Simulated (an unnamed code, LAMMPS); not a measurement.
# A ladder of settings on ionic liquid EMIM+ methanesulfonate with Li salt at 450 K (144 atoms)

One fixed geometry of ionic liquid EMIM+ methanesulfonate with Li salt at 450 K (144 atoms) is solved on a ladder of settings. A setting counts as converged where the r.m.s. difference of forces stays under 1 % of the r.m.s. force.

Calculated with the unnamed code; Kohn-Sham DFT, PBE+D4, PAW (set soft_2), plane waves.

## 1. The starting structure

The cell holds 144 atoms: 36 C, 10 N, 73 H, 6 S, 18 O and 1 Li. Cell: a = 11.449 Å, b = 11.449 Å, c = 11.449 Å, α = 90.0°, β = 90.0°, γ = 90.0°. 5 EMIM+, 6 methanesulfonate, 1 Li+ placed at random, at 1.25 g/cm³; overlaps pushed apart, then 10 ps at 700 K with Joung-Cheatham ions (J. Phys. Chem. B 112, 9020 (2008)); MMFF94 bonds, angles, torsions, charges and radii (Halgren, J. Comput. Chem. 17, 490 (1996)) in harmonic and 12-6 forms; charges of ions scaled by 0.8. Snapshot after 30 ps at 450 K and fixed volume.

What the set-up can't give: The network of contacts between molecules at the start is that of the classical potential that made the cell, and needn't be the one that DFT or experiment would give. The density was typed from a rule of thumb and may lie off the real one at this temperature. Only the Γ point is sampled in the main run, in a cell whose shortest periodic width is 11 Å.

## 2. Making the structure

A classical potential makes the cell.

This step: classical MD, Joung-Cheatham ions (J. Phys. Chem. B 112, 9020 (2008)); MMFF94 bonds, angles, torsions, charges and radii (Halgren, J. Comput. Chem. 17, 490 (1996)) in harmonic and 12-6 forms; charges of ions scaled by 0.8 (LAMMPS 22 Jul 2025 - Update 4).

The input, in.lmp:

```
# ionic liquid EMIM+ methanesulfonate with Li salt
units real
atom_style full
boundary p p p
bond_style harmonic
angle_style harmonic
dihedral_style opls
improper_style harmonic
special_bonds lj 0 0 0.5 coul 0 0 0.75
read_data data.lmp
neigh_modify delay 0 every 1 check yes one 4000
comm_modify cutoff 12.0
timestep 0.5
thermo_style custom step time temp pe press density
thermo_modify norm yes
# push overlapping molecules apart
pair_style soft 2.6
pair_coeff * * 0.0
variable a equal ramp(1,60)
fix ad all adapt 1 pair soft a * * v_a
velocity all create 700 233881 mom yes dist gaussian
fix lim all nve/limit 0.03
fix lan all langevin 700 700 50 233882 zero yes
thermo 1000
run 3000 post no
unfix ad
pair_style lj/cut/coul/long 9.0
pair_modify mix arithmetic tail yes
pair_coeff 1 1 0.0678 3.3680   # C
pair_coeff 2 2 0.0721 3.1460   # N
pair_coeff 3 3 0.0678 3.5860   # C
pair_coeff 4 4 0.0678 3.3270   # C
pair_coeff 5 5 0.0216 2.5400   # H
pair_coeff 6 6 0.2681 3.4180   # S
# [... 20 lines left out ...]
compute msd all msd com yes
thermo 7500
fix md all nvt temp 450 450 100
run 30000 post no
print "== T450: mean square displacement over the hold $(c_msd[4]:%.2f) A^2"
unfix md
uncompute msd
write_dump all custom T450.dump id type xs ys zs modify sort id
```

Launch:

```
lmp -in in.lmp -log none -nocite
```

Numbers of over 12 decimals in the logs are rounded to 6 here.

The log of the run:

```text
LAMMPS (22 Jul 2025 - Update 4)
Reading data file ...
  orthogonal box = (0 0 0) to (11.44905 11.44905 11.44905)
  144 atoms
  orthogonal box = (0 0 0) to (11.44905 11.44905 11.44905)
  137 bonds
  237 angles
  199 dihedrals
  25 impropers
WARNING: Bond/angle/dihedral extent > half of periodic box length
   Step          Time           Temp          PotEng         Press         Density
         0   0              700            0.51626636    -1023.1483      1.2540009
      1000   500            594.93681      2.5036043      26812.436      1.2540009
      2000   1000           619.72514      2.3206943      42388.618      1.2540009
      3000   1500           624.24636      1.9732538      40658.739      1.2540009
WARNING: Bond/angle/dihedral extent > half of periodic box length
PPPM initialization ...
WARNING: System is not charge neutral, net charge = -0.00048
  G vector (1/distance) = 0.31114601
  grid = 8 8 8
  estimated relative force accuracy = 1.7977452e-05
WARNING: Bond/angle/dihedral extent > half of periodic box length
   Step          Time           Temp          PotEng         Press         Density
[... 18 lines left out ...]
WARNING: Bond/angle/dihedral extent > half of periodic box length
   Step          Time           Temp          PotEng         Press         Density
      2000   1000           572.90149     -1.2506682      18292.296      1.2540009
[... 5 lines left out ...]
WARNING: Bond/angle/dihedral extent > half of periodic box length
WARNING: Bond/angle/dihedral extent > half of periodic box length
   Step          Time           Temp          PotEng         Press         Density
[... 4 lines left out ...]
WARNING: Bond/angle/dihedral extent > half of periodic box length
WARNING: Bond/angle/dihedral extent > half of periodic box length
   Step          Time           Temp          PotEng         Press         Density
[... 2 lines left out ...]
     30000   29000          433.50246     -1.8734268     -2078.8613      1.2540009
     37500   36500          456.31646     -1.8467231      2868.8428      1.2540009
     45000   44000          481.18954     -1.9024534      5334.2099      1.2540009
     47000   46000          463.58553     -1.9766454      4780.1964      1.2540009
WARNING: Bond/angle/dihedral extent > half of periodic box length
== T450: mean square displacement over the hold 6.67 A^2
```

The input also reads data.lmp (atoms, bonds and types; not printed here).

## 3. Plane-wave single point

The first run fixes the reference, at a cutoff of 420 eV.

The input, input.yaml:

```yaml
crystal:
  lattice:
    - [11.44905, 0.0, 0.0]
    - [0.0, 11.44905, 0.0]
    - [0.0, 0.0, 11.44905]
  atoms:
    - { symbol: C, position: [0.49184, 0.31417, 0.40602] }
    - { symbol: C, position: [0.56611, 0.25992, 0.50258] }
    - { symbol: "N", position: [0.60476, 0.14506, 0.46843] }
    - { symbol: C, position: [0.69412, 0.11459, 0.38925] }
    - { symbol: C, position: [0.68815, 0.99272, 0.38593] }
    - { symbol: "N", position: [0.60687, 0.96418, 0.46765] }
    - { symbol: C, position: [0.57382, 0.84918, 0.48484] }
    - { symbol: C, position: [0.56783, 0.05125, 0.52735] }
    - { symbol: H, position: [0.54891, 0.33816, 0.32882] }
    - { symbol: H, position: [0.41745, 0.25721, 0.38235] }
    - { symbol: H, position: [0.45428, 0.3886, 0.44179] }
    - { symbol: H, position: [0.51964, 0.26227, 0.58428] }
    - { symbol: H, position: [0.65119, 0.30045, 0.5158] }
    - { symbol: H, position: [0.74171, 0.17326, 0.33125] }
    - { symbol: H, position: [0.73429, 0.92398, 0.33886] }
    - { symbol: H, position: [0.63932, 0.79569, 0.52552] }
    - { symbol: H, position: [0.49534, 0.84439, 0.53504] }
    - { symbol: H, position: [0.55124, 0.8184, 0.39147] }
    - { symbol: H, position: [0.49838, 0.04292, 0.59064] }
    - { symbol: C, position: [0.93732, 0.50426, 0.56962] }
    - { symbol: C, position: [0.99036, 0.61987, 0.61358] }
    - { symbol: "N", position: [0.94048, 0.64004, 0.7286] }
    - { symbol: C, position: [0.96124, 0.56813, 0.8221] }
    - { symbol: C, position: [0.89217, 0.60475, 0.90962] }
    - { symbol: "N", position: [0.8156, 0.69054, 0.85776] }
    - { symbol: C, position: [0.6976, 0.72579, 0.89904] }
    - { symbol: C, position: [0.8598, 0.72069, 0.7535] }
    - { symbol: H, position: [0.97148, 0.48178, 0.48422] }
    - { symbol: H, position: [0.9586, 0.43722, 0.63468] }
    - { symbol: H, position: [0.84255, 0.51732, 0.56103] }
    - { symbol: H, position: [0.9546, 0.69672, 0.5608] }
    - { symbol: H, position: [0.08626, 0.61554, 0.62107] }
    [... 106 atom lines left out ...]
    - { symbol: O, position: [0.60819, 0.58491, 0.6516] }
    - { symbol: O, position: [0.43511, 0.46759, 0.67752] }
    - { symbol: H, position: [0.46957, 0.75315, 0.72976] }
    - { symbol: H, position: [0.48307, 0.64256, 0.84998] }
    - { symbol: H, position: [0.35107, 0.65038, 0.77021] }
    - { symbol: Li, position: [0.24006, 0.12158, 0.0558] }
kpoints:
  mp_grid: { grid: [1, 1, 1] }
hamiltonian:
  xc: pbe
  dispersion: d4
scf:
  occupations: { method: fermi_dirac, width: 0.05 }
output:
  forces: true
  stress: true
  populations: true
  dos:
    method: { smearing: { sigma: 0.15 } }
    de: 0.1
    projected: { site_lists: { C: [C], H: [H], Li: [Li], "N": ["N"], O: [O] } }
  eigenvalues: true
  write_density: true
  write_potential: true
  volumetric_format: npy
```

Launch:

```
dft run input.yaml --threads 8 --pin off --max-ram 15872MiB --backend cpu --events-out ev --progress --plain --runs-dir out
```

The log of the run:

```text
Engine: dft, aarch64-unknown-linux-gnu
Pseudopotentials: kind: paw
Pseudopotential: C, paw, valence charge 4, recommended cutoff 420 eV (normal), C.paw
Pseudopotential: N, paw, valence charge 5, recommended cutoff 420 eV (normal), N.paw
Pseudopotential: H, paw, valence charge 1, recommended cutoff 420 eV (normal), H.paw
Pseudopotential: S, paw, valence charge 6, recommended cutoff 420 eV (normal), S.paw
Pseudopotential: O, paw, valence charge 6, recommended cutoff 420 eV (normal), O.paw
Pseudopotential: Li, paw, valence charge 3, recommended cutoff 420 eV (normal), Li.paw
Functional definition: PBE
  parameter kappa = 0.804
  parameter beta = 0.066725
  exchange = pbe_x(kappa = kappa, mu = beta*pi^2/3)
  correlation = pbe_c(beta = beta)
Crystal: 144 atoms, lattice volume = 1500.750 Å³
Basis set: ecut = 420 eV, 29423 PW (Γ), exchange–correlation on 160×160×160 points (8 copies of the dense FFT grid, shifted against one another)
Bands: 351, of which v1, the nominal top of the filled ones, is band 207 counted from 1 (206 counted from 0)
Symmetry: 1 space group operations
Space group: P1 (ITA 1), of the structure as read, at distance tolerance 1.1e-4 Å
k-points: 1
Non-local potential: C, projectors of the file, l = 0: 2, l = 1: 2, l = 2: 1
Non-local potential: N, projectors of the file, l = 0: 2, l = 1: 2, l = 2: 1
Non-local potential: H, projectors of the file, l = 0: 2, l = 1: 1
Non-local potential: S, projectors of the file, l = 0: 2, l = 1: 2, l = 2: 2
Non-local potential: O, projectors of the file, l = 0: 2, l = 1: 2, l = 2: 1
Non-local potential: Li, projectors of the file, l = 0: 3, l = 1: 2, l = 2: 1
PAW form: soft (Blöchl's): semilocal exchange-correlation on the pseudo side does not see the compensation charge
PAW one-centre angular grid: C, 110 points (default); XC on 64 Gauss nodes
PAW one-centre angular grid: N, 110 points (default); XC on 64 Gauss nodes
PAW one-centre angular grid: H, 110 points (default); XC on 64 Gauss nodes
PAW one-centre angular grid: S, 110 points (default); XC on 64 Gauss nodes
PAW one-centre angular grid: O, 110 points (default); XC on 64 Gauss nodes
PAW one-centre angular grid: Li, 110 points (default); XC on 64 Gauss nodes
Initial density: superposition of atomic densities (neutral atoms: chi_scale 0, normalization atom), corrected by the library's trained network
Initial wavefunctions: pseudopotential atomic-orbital guess
Functional: x = pbe(κ = 0.804, μ = 0.219515), c = pbe(β = 0.066725)
SCF iter   1: F=—  HF=-29868.445246 eV  |F-HF|=—  |Δ(HF+E_count)|=         —  Δρ=6.42e-3  dr2=8.40e-1  ethr=1.77e-3  ⟨swp⟩=5.0  Hψ=1510  notcnv=0  defer=121
preconditioner: auto → Resta (q_TF=auto, 2.201 Å⁻¹)  ε∞=2.5  [insulator: Δε(μ)=3.253 eV  Ē_g=15.444 eV  σ=0.050 eV  W_gap=1.00  n_scr=256 (ndim 8)  ℏωp=19.0 eV  f_vac=0.219  D(μ)=0.00/eV (n_scr^D=0)  ε∞_Penn≈2.5]
SCF iter   2: F=—  HF=-29868.218646 eV  |F-HF|=—  |Δ(HF+E_count)|=   2.27e-1  Δρ=2.99e-3  dr2=1.74e-1  ethr=2.03e-4  ⟨swp⟩=3.0  Hψ=611  notcnv=0  defer=136
SCF iter   3: F=—  HF=-29868.203463 eV  |F-HF|=—  |Δ(HF+E_count)|=   1.52e-2  Δρ=1.36e-3  dr2=4.77e-2  ethr=4.21e-5  ⟨swp⟩=2.0  Hψ=424  notcnv=0  defer=136
SCF iter   4: F=—  HF=-29868.193387 eV  |F-HF|=—  |Δ(HF+E_count)|=   1.01e-2  Δρ=4.80e-4  dr2=5.36e-3  ethr=1.15e-5  ⟨swp⟩=2.0  Hψ=416  notcnv=0  defer=136
SCF iter   5: F=—  HF=-29868.192657 eV  |F-HF|=—  |Δ(HF+E_count)|=   7.30e-4  Δρ=2.85e-4  dr2=1.24e-3  ethr=1.29e-6  ⟨swp⟩=2.0  Hψ=584  notcnv=0  defer=136
SCF iter   6: F=—  HF=-29868.192542 eV  |F-HF|=—  |Δ(HF+E_count)|=   1.15e-4  Δρ=1.13e-4  dr2=1.80e-4  ethr=3.01e-7  ⟨swp⟩=2.0  Hψ=416  notcnv=0  defer=136
SCF iter   7: F=—  HF=-29868.192560 eV  |F-HF|=—  |Δ(HF+E_count)|=   1.81e-5  Δρ=3.74e-5  dr2=2.16e-5  ethr=4.34e-8  ⟨swp⟩=2.0  Hψ=412  notcnv=0  defer=136
SCF iter   8: F=—  HF=-29868.192664 eV  |F-HF|=—  |Δ(HF+E_count)|=   1.04e-4  Δρ=1.33e-5  dr2=2.46e-6  ethr=5.22e-9  ⟨swp⟩=2.0  Hψ=421  notcnv=0  defer=136
SCF iter   9: F=—  HF=-29868.192665 eV  |F-HF|=—  |Δ(HF+E_count)|=   1.17e-6  Δρ=5.19e-6  dr2=4.28e-7  ethr=5.94e-10  ⟨swp⟩=2.0  Hψ=416  notcnv=0  defer=136
SCF iter  10: F=-29868.192665 eV  HF=-29868.192665 eV  |F-HF|=1.76e-8  |Δ(HF+E_count)|=   1.48e-7  Δρ=1.97e-6  dr2=6.79e-8  ethr=2.42e-11  ⟨swp⟩=20.0  Hψ=3337  notcnv=0
SCF 1 converged in 10 iterations: F = -29868.192665 eV  dr2 = 6.79e-8
  greatest PAW one-centre occupation: 1.000 electrons in one spin orbital (limit 2), on the Li atom at site 143 (counted from 0), in its partial waves of l = 0
WARN: The input density's exchange-correlation potential varies sharply where the density is thin. Do not read a vacuum level from v_tot or v_xc, or from such a field of the output density. On a cell that repeats whose density bears no net charge and no dipole along the vacuum's axis use v_es (v_loc + v_h of the components); [...]
SCF converged after 10 iterations
Free energy (F): -29868.192665 eV
Harris-Foulkes:  -29868.192665 eV  (|F-HF|=1.76e-8)
Internal energy: -29868.192665 eV  (E = F + TS)
E sigma→0 (E₀):  -29868.192665 eV
Fermi energy:    2.028415 eV
--- Per-component energies (eV) ---
  E_band       = -3188.105671
  E_kinetic    = 9557.749363
  E_local      = -30984.644850  (includes V_loc(G=0)·N_el)
  E_nonlocal   = 2560.565487
  E_hartree    = 11437.121805
  E_xc         = -4917.542911
  E_vxc        = -5996.011889  (∫ρ·V_xc dr)
  E_paw        = -11380.452087  (= ΣΔE_a)
  E_vpaw       = -1199.951610  (= ΣTr[D̂ρ^β])
  E_aug_tail   = -0.054516  (compensation charges beyond the density's cutoff)
  E_ewald      = -6132.459828
  E_disp       = -8.475127  (pairwise vdW)
  E_smearing   = -0.000000  (= −TS)
  E_closure    = -0.000000  (closes the sum)
  Σ components = -29868.192665   (vs F -29868.192665, Δ=0.00e0)
--- Forces (eV/Å), atoms counted from 1 ---
  atom   1  C      1.31811241    -1.27681341    -0.81848973
  atom   2  C      0.86395791     0.61036501    -1.24833414
  atom   3  N      0.89783704     0.39357975     1.29638889
  atom   4  C     -1.40662625    -1.21369787    -0.16952078
  atom   5  C      0.47155096     1.69839101    -0.03204197
  atom   6  N      1.83661905    -1.78242264    -0.08038642
  atom   7  C     -1.28417027    -2.38294582    -1.93289298
  atom   8  C     -1.22123591     1.33055034    -1.29580574
  atom   9  H     -0.91890205    -0.39882304     0.83867550
  atom  10  H      0.53625808    -0.14105929    -0.20055366
  atom  11  H     -0.64232809     2.07387804     0.57891106
  atom  12  H     -0.24420070    -0.46659128     0.57852281
  atom  13  H     -0.14077236     1.23191453     0.11226732
  atom  14  H     -0.08237393     0.06971838     0.27242750
[...]
atom 143  H     -0.01487854     0.85366127     0.12189082
  atom 144  Li    -0.02668649    -0.28899379     0.30555620
  max |Σ_I F_I| component: 1.43e-4 eV/Å
--- Stress (GPa, compression-positive) ---
        3.692962       0.391342      -0.601653
        0.391342       3.599517       0.247367
       -0.601653       0.247368       2.514553
  P = ⅓ Tr σ = 3.2690 GPa (32.690 kbar)
--- Band table (eV) ---
  k-point 0: bands = ["-42.7220", "-22.1330", "-22.0309", "-22.0020", [... 335 levels ...], "11.2440", "11.3265", "11.3342", "11.3590", "11.4722", "11.4864", "11.5321", "11.5492", "11.5985", "11.6361", "11.6711", "11.7503"]
--- Löwdin populations: 144 sites ---
  site symbol       q [e]
     0      C      4.4466
     1      C      4.1670
     2      N      4.9557
[...]
143     Li      2.2493
  spilling = 0.017364 (of n_electrons = 414.000000)
```

It took 15 s on 8 threads of Arm Neoverse V1, shared host; peak memory 1.9 GiB; 1.8 min of CPU time.

In the SCF lines HF is the Harris–Foulkes energy and dr2 the Hartree energy of the density residual, in eV; the loop may stop once dr2 is under the threshold and the program's other checks hold. Hψ counts applications of the Hamiltonian.

The program notes that the exchange-correlation potential is rough where the density is thin.

Numbers from this run:

```
free energy                                      : -29868.1927 eV
free energy per atom                             : -207.4180 eV/atom
SCF cycles                                       : 10
pressure                                         : 3.269 GPa
r.m.s. force component                           : 1.12 eV/Å
longest force                                    : 5.706 eV/Å
Fermi energy                                     : 2.028 eV
gap (highest filled to lowest empty level) : 2.545 eV
spilling of the projection                       : 0.01736
```

The r.m.s. force component of 1.1 eV/Å and the pressure of 3.3 GPa set the scale for the differences below.

[end of part 1 of 4]

[Logs are printed without paths, hosts, clocks, repeated set-up lines and the standing remarks that a program may print on its own settings, such as how far it seeks lower states.]

[Hosts, paths, dates, database ids (printed as entryN), source tags and the programs' standing remarks are cut or masked in the printed files.]

[The MMFF94 radii named for the starting cell were scaled by 0.96; in molecules described by MMFF94, hydrogen bound to N, O or S took a small fixed 12-6 site in their place.]
